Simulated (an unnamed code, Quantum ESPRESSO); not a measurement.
# TlCl (Pm-3m): third-order response

Which lines does TlCl (Pm-3m) show in Raman and infrared spectra?

Method: DFT LDA, scalar-relativistic, plane waves, PseudoDojo norm-conserving pseudopotentials, in Quantum ESPRESSO 8.0 development, patched.

The database entry behind the starting cell differs from later determinations by our own check (0.1 to 0.3 % short, probably kX units), so it need not match the best structure at ambient conditions.

## Step 1: Set-up

The structure is cubic, space group Pm-3m (No. 221). The conventional cell has a = 3.834 Å, b = 3.834 Å, c = 3.834 Å, α = 90.00°, β = 90.00°, γ = 90.00°. Nearest to Tl lie 8 Cl at 3.32 Å. Cl has 8 Tl at 3.32 Å nearest. Farther neighbours and most contacts between anions are not listed.

## Step 2: A probe with smearing

A cheap run with smearing and empty bands tells whether the crystal has a gap, which decides between fixed occupations and smearing later on.

probe.in

```
&CONTROL
  calculation = 'scf'
  prefix      = 'x'
  outdir      = './tmp'
  pseudo_dir  = './pseudo'
  tprnfor     = .true.
  tstress     = .true.
  verbosity   = 'high'
/
&SYSTEM
  ibrav       = 1
  celldm(1)   = 7.24520996
  nat         = 2
  ntyp        = 2
  ecutwfc     = 62.0
  occupations = 'smearing'
  smearing    = 'gaussian'
  degauss     = 0.01
/
&ELECTRONS
  conv_thr         = 1.0d-07
  mixing_beta      = 0.7
  electron_maxstep = 100
/
ATOMIC_SPECIES
 Tl    204.3800  Tl.upf
 Cl     35.4500  Cl.upf
ATOMIC_POSITIONS crystal
 Tl     0.000000000   0.000000000   0.000000000
 Cl     0.500000000   0.500000000   0.500000000
K_POINTS automatic
 6 6 6 0 0 0
```

On the command line:

```console
$ OMP_NUM_THREADS=1 mpirun -n 2 pw.x -nk 2 -in probe.in > probe.out
```

What it wrote:

```text
[banners, grids, parts of the stress and lines that vanish by symmetry left out]
Program PWSCF v.8.0dev
     bravais-lattice index     =            1
     lattice parameter (alat)  =       7.2452  a.u.
[...]
kinetic-energy cutoff     =      62.0000  Ry
     charge density cutoff     =     248.0000  Ry
     scf convergence threshold =      1.0E-07
[...]
Exchange-correlation= SLA-PW-NOGX-NOGC
                           (   1   4   0   0   0   0   0)
[...]
48 Sym. Ops., with inversion, found
[...]
(     0          1          0      )
                  (     0          0          1      )
[...]
(  0.0000000  1.0000000  0.0000000 )
                  (  0.0000000  0.0000000  1.0000000 )
[...]
(     0         -1          0      )
                  (     0          0          1      )
[...]
(  0.0000000 -1.0000000  0.0000000 )
[...]
(     0          0          1      )
                  (     1          0          0      )
[...]
( -1.0000000  0.0000000  0.0000000 )
                  (  0.0000000  1.0000000  0.0000000 )
[...]
number of k points=    20  Gaussian smearing, width (Ry)=  0.0100
[...]
End of self-consistent calculation
[...]
the Fermi energy is     6.3451 ev
!    total energy              =    -154.27807742 Ry
[...]
convergence has been achieved in   7 iterations
[...]
atom    1 type  1   force =     0.00000000    0.00000000    0.00000000
     atom    2 type  2   force =     0.00000000    0.00000000    0.00000000
[...]
Total force =     0.000000     Total SCF correction =     0.000000
[...]
total   stress  (Ry/bohr**3)                   (kbar)     P=      -32.02
[...]
XML data file, charge density, pseudopotentials, collected wavefunctions

   JOB DONE.
```

Elapsed: 4.4 s, on 2 MPI ranks of AMD EPYC 9R14 (Zen 4), shared host; 8.5 s of CPU time.

Numbers from this step:

```yaml
volume_per_atom: 28.18 Å³
pressure: -3.202 GPa
gap_on_the_k_mesh: 1.87 eV
```

A gap of 1.9 eV opens on this mesh, so the crystal is taken as an insulator; the start stands at -3.2 GPa.

## Step 3: Relaxing the cell and atoms

The relaxation runs at a cutoff a fifth above that of the response, since stress converges more slowly with the basis than frequencies do. Forces and stress are brought to rest with tight thresholds.

relax.in

```
&CONTROL
  calculation   = 'vc-relax'
  prefix        = 'x'
  outdir        = './tmp'
  pseudo_dir    = './pseudo'
  tprnfor       = .true.
  tstress       = .true.
  forc_conv_thr = 2.0d-05
  etot_conv_thr = 1.0d-07
  nstep         = 40
/
&SYSTEM
  ibrav       = 1
  celldm(1)   = 7.24520996
  nat         = 2
  ntyp        = 2
  ecutwfc     = 74
  occupations = 'fixed'
  nbnd        = 12
/
&ELECTRONS
  conv_thr         = 1.0d-11
  mixing_beta      = 0.7
  electron_maxstep = 100
/
&IONS
/
&CELL
  press_conv_thr = 0.2
/
ATOMIC_SPECIES
 Tl    204.3800  Tl.upf
 Cl     35.4500  Cl.upf
ATOMIC_POSITIONS crystal
 Tl     0.000000000   0.000000000   0.000000000
 Cl     0.500000000   0.500000000   0.500000000
K_POINTS automatic
 6 6 6 0 0 0
```

On the command line:

```console
$ OMP_NUM_THREADS=1 mpirun -n 2 pw.x -nk 2 -in relax.in > relax.out
```

What it wrote:

```text
[banners, grids, parts of the stress and lines that vanish by symmetry left out]
[banner, memory and clock lines left out]
Program PWSCF v.8.0dev

[...]
kinetic-energy cutoff     =      74.0000  Ry
     charge density cutoff     =     296.0000  Ry
     scf convergence threshold =      1.0E-11
[...]
energy convergence thresh.=      1.0E-07
     force convergence thresh. =      2.0E-05
     press convergence thresh. =      2.0E-01
     Exchange-correlation= SLA-PW-NOGX-NOGC
                           (   1   4   0   0   0   0   0)
[...]
48 Sym. Ops., with inversion, found
[...]
number of k points=    20
[...]
End of self-consistent calculation
[...]
highest occupied, lowest unoccupied level (ev):     5.0674    6.9376
!    total energy              =    -154.27812318 Ry
[...]
convergence has been achieved in  10 iterations
[...]
atom    1 type  1   force =     0.00000000    0.00000000    0.00000000
     atom    2 type  2   force =     0.00000000    0.00000000    0.00000000
     Total force =     0.000000     Total SCF correction =     0.000000
[...]
total   stress  (Ry/bohr**3)                   (kbar)     P=      -31.84
[...]
number of bfgs steps    =   0
[...]
CELL_PARAMETERS (alat=  7.24520996)
[...]
ATOMIC_POSITIONS (crystal)
Tl               0.0000000000        0.0000000000        0.0000000000
Cl               0.5000000000        0.5000000000        0.5000000000
[...]
New effective cutoffs (rho, wfc):  298.79   74.80
[...]
End of self-consistent calculation
[...]
highest occupied, lowest unoccupied level (ev):     5.2971    7.1277
!    total energy              =    -154.27938139 Ry
[...]
convergence has been achieved in   7 iterations
[...]
atom    1 type  1   force =     0.00000000    0.00000000    0.00000000
     atom    2 type  2   force =     0.00000000    0.00000000    0.00000000
     Total force =     0.000000     Total SCF correction =     0.000000
[...]
total   stress  (Ry/bohr**3)                   (kbar)     P=      -28.39
[...]
number of bfgs steps    =   1
[...]
WARNING: bfgs curvature condition failed, Theta= 0.907
[...]
CELL_PARAMETERS (alat=  7.24520996)
[...]
ATOMIC_POSITIONS (crystal)
Tl               0.0000000000        0.0000000000        0.0000000000
Cl               0.5000000000        0.5000000000        0.5000000000
[...]
New effective cutoffs (rho, wfc):  303.72   76.04
[...]
End of self-consistent calculation
[...]
highest occupied, lowest unoccupied level (ev):     5.6534    7.4220
!    total energy              =    -154.28095787 Ry
[...]
convergence has been achieved in  10 iterations
[...]
atom    1 type  1   force =     0.00000000    0.00000000    0.00000000
     atom    2 type  2   force =     0.00000000    0.00000000    0.00000000
     Total force =     0.000000     Total SCF correction =     0.000000
[...]
total   stress  (Ry/bohr**3)                   (kbar)     P=      -22.50
[...]
number of bfgs steps    =   2
[...]
CELL_PARAMETERS (alat=  7.24520996)
[...]
ATOMIC_POSITIONS (crystal)
[...]
New effective cutoffs (rho, wfc):  311.36   77.95
[...]
End of self-consistent calculation
[...]
atom    2 type  2   force =     0.00000000    0.00000000    0.00000000
     Total force =     0.000000     Total SCF correction =     0.000000
[...]
total   stress  (Ry/bohr**3)                   (kbar)     P=      -11.86
[...]
number of bfgs steps    =   3
[...]
CELL_PARAMETERS (alat=  7.24520996)
[...]
ATOMIC_POSITIONS (crystal)
[...]
New effective cutoffs (rho, wfc):  319.76   80.05
[...]
End of self-consistent calculation
[...]
highest occupied, lowest unoccupied level (ev):     6.8481    8.4050
!    total energy              =    -154.28301695 Ry
[...]
convergence has been achieved in  10 iterations
[...]
atom    1 type  1   force =     0.00000000    0.00000000    0.00000000
     atom    2 type  2   force =     0.00000000    0.00000000    0.00000000
     Total force =     0.000000     Total SCF correction =     0.000000
[...]
total   stress  (Ry/bohr**3)                   (kbar)     P=        2.17
[...]
number of bfgs steps    =   4
[...]
CELL_PARAMETERS (alat=  7.24520996)
[...]
ATOMIC_POSITIONS (crystal)
[...]
New effective cutoffs (rho, wfc):  318.47   79.73
[...]
End of self-consistent calculation
[...]
highest occupied, lowest unoccupied level (ev):     6.7500    8.3244
!    total energy              =    -154.28303092 Ry
[...]
convergence has been achieved in   9 iterations
[...]
atom    1 type  1   force =     0.00000000    0.00000000    0.00000000
     atom    2 type  2   force =     0.00000000    0.00000000    0.00000000
     Total force =     0.000000     Total SCF correction =     0.000000
[...]
total   stress  (Ry/bohr**3)                   (kbar)     P=       -0.15
[...]
number of bfgs steps    =   5
[...]
CELL_PARAMETERS (alat=  7.24520996)
[...]
ATOMIC_POSITIONS (crystal)
[...]
New effective cutoffs (rho, wfc):  318.56   79.75
[...]
End of self-consistent calculation
[...]
highest occupied, lowest unoccupied level (ev):     6.7565    8.3297
!    total energy              =    -154.28303100 Ry
[...]
convergence has been achieved in   7 iterations
[...]
atom    1 type  1   force =     0.00000000    0.00000000    0.00000000
     atom    2 type  2   force =     0.00000000    0.00000000    0.00000000
     Total force =     0.000000     Total SCF correction =     0.000000
[...]
total   stress  (Ry/bohr**3)                   (kbar)     P=       -0.00
[...]
bfgs converged in   7 scf cycles and   6 bfgs steps
[...]
End of BFGS Geometry Optimization
     Final enthalpy           =    -154.2830309979 Ry
     File ./tmp/x.bfgs deleted, as requested
[...]
CELL_PARAMETERS (alat=  7.24520996)
[...]
ATOMIC_POSITIONS (crystal)
Tl               0.0000000000        0.0000000000        0.0000000000
Cl               0.5000000000        0.5000000000        0.5000000000
[...]
Final scf calculation at the relaxed structure.
[...]
kinetic-energy cutoff     =      74.0000  Ry
     charge density cutoff     =     296.0000  Ry
     scf convergence threshold =      1.0E-13
[...]
press convergence thresh. =      2.0E-01
     Exchange-correlation= SLA-PW-NOGX-NOGC
                           (   1   4   0   0   0   0   0)
[...]
48 Sym. Ops., with inversion, found
[...]
number of k points=    20
[...]
End of self-consistent calculation
[...]
highest occupied, lowest unoccupied level (ev):     6.7565    8.3297
!    total energy              =    -154.28302744 Ry
[...]
convergence has been achieved in  12 iterations
[...]
atom    1 type  1   force =     0.00000000    0.00000000    0.00000000
     atom    2 type  2   force =     0.00000000    0.00000000    0.00000000
     Total force =     0.000000     Total SCF correction =     0.000000
[...]
total   stress  (Ry/bohr**3)                   (kbar)     P=        0.02
[...]
XML data file, charge density, pseudopotentials, collected wavefunctions
```

Elapsed: 29 s, on 2 MPI ranks; 58 s of CPU time.

The steps of the relaxation:

| step | energy less that of the first step (eV) | largest force (eV/Å) | pressure (GPa) | volume (Å³) |
| --- | --- | --- | --- | --- |
| 1 | 0.0000 | 0.0000 | -3.18 | 56.36 |
| 2 | -0.0171 | 0.0000 | -2.84 | 55.45 |
| 3 | -0.0386 | 0.0000 | -2.25 | 54.10 |
| 4 | -0.0600 | 0.0000 | -1.19 | 52.12 |
| 5 | -0.0666 | 0.0000 | 0.22 | 50.08 |
| 6 | -0.0668 | 0.0000 | -0.01 | 50.39 |
| 7 | -0.0668 | 0.0000 | 0.00 | 50.37 |
| 8 | -0.0667 | 0.0000 | 0.00 | 50.37 |

| conventional cell, symmetrised | before | after | change |
| --- | --- | --- | --- |
| a (Å) | 3.834 | 3.693 | -3.7 % |
| b (Å) | 3.834 | 3.693 | -3.7 % |
| c (Å) | 3.834 | 3.693 | -3.7 % |
| volume (Å³/atom) | 28.18 | 25.18 | -10.6 % |

Final coordinates:

```
CELL_PARAMETERS angstrom
3.69304 0.00000 0.00000
0.00000 3.69304 0.00000
0.00000 0.00000 3.69304
ATOMIC_POSITIONS crystal
Tl 0.00000 0.00000 0.00000
Cl 0.50000 0.50000 0.50000
```

The last row of the table of steps is pw.x's closing run on a basis chosen anew for the final cell, so its energy can jump.

Read from the output:

| Item | Value |
| --- | --- |
| volume per atom | 25.18 Å³ |
| pressure | 0.002 GPa |
| gap on the k-mesh | 1.573 eV |

The volume changes by -10.6 % from the cell with which this run began.

## Step 4: Self-consistent run for the response

The response is built on this ground state, so it is converged far tighter than an energy would need. With a gap, occupations are fixed, which also allows the response to an electric field.

scf.in

```
&CONTROL
  calculation = 'scf'
  prefix      = 'x'
  outdir      = './tmp'
  pseudo_dir  = './pseudo'
  tprnfor     = .true.
  tstress     = .true.
/
&SYSTEM
  ibrav       = 1
  celldm(1)   = 6.97883132
  nat         = 2
  ntyp        = 2
  ecutwfc     = 62.0
  occupations = 'fixed'
  nbnd        = 12
/
&ELECTRONS
  conv_thr         = 1.0d-12
  mixing_beta      = 0.7
  electron_maxstep = 100
/
ATOMIC_SPECIES
 Tl    204.3800  Tl.upf
 Cl     35.4500  Cl.upf
ATOMIC_POSITIONS crystal
 Tl     0.000000000   0.000000000   0.000000000
 Cl     0.500000000   0.500000000   0.500000000
K_POINTS automatic
 6 6 6 0 0 0
```

On the command line:

```console
$ OMP_NUM_THREADS=1 mpirun -n 2 pw.x -nk 2 -in scf.in > scf.out
```

What it wrote:

```text
[banners, grids, parts of the stress and lines that vanish by symmetry left out]
[banner, memory and clock lines left out]
Program PWSCF v.8.0dev

[...]
kinetic-energy cutoff     =      62.0000  Ry
     charge density cutoff     =     248.0000  Ry
     scf convergence threshold =      1.0E-12
[...]
Exchange-correlation= SLA-PW-NOGX-NOGC
                           (   1   4   0   0   0   0   0)
[...]
48 Sym. Ops., with inversion, found
[...]
number of k points=    20
[...]
End of self-consistent calculation
[...]
highest occupied, lowest unoccupied level (ev):     6.7566    8.3297
!    total energy              =    -154.28298093 Ry
[...]
convergence has been achieved in  11 iterations
[...]
atom    1 type  1   force =     0.00000000    0.00000000    0.00000000
     atom    2 type  2   force =     0.00000000    0.00000000    0.00000000
     Total force =     0.000000     Total SCF correction =     0.000000
[...]
total   stress  (Ry/bohr**3)                   (kbar)     P=       -0.22
[...]
XML data file, charge density, pseudopotentials, collected wavefunctions
```

It took 4.5 s on 2 MPI ranks.

Numbers from this step:

```yaml
pressure: -0.02200 GPa
```

The cell stands at -0.022 GPa, close enough for phonons.

(Continued in part 2 of 3.)

[Host names and launcher messages were left out of these logs when they were recorded.]

[Logs are printed without paths, hosts, clocks, repeated set-up lines and the standing remarks that a program may print on its own settings, such as how far it seeks lower states.]

[Hosts, paths, dates, database ids (printed as entryN), source tags and the programs' standing remarks are cut or masked in the printed files.]
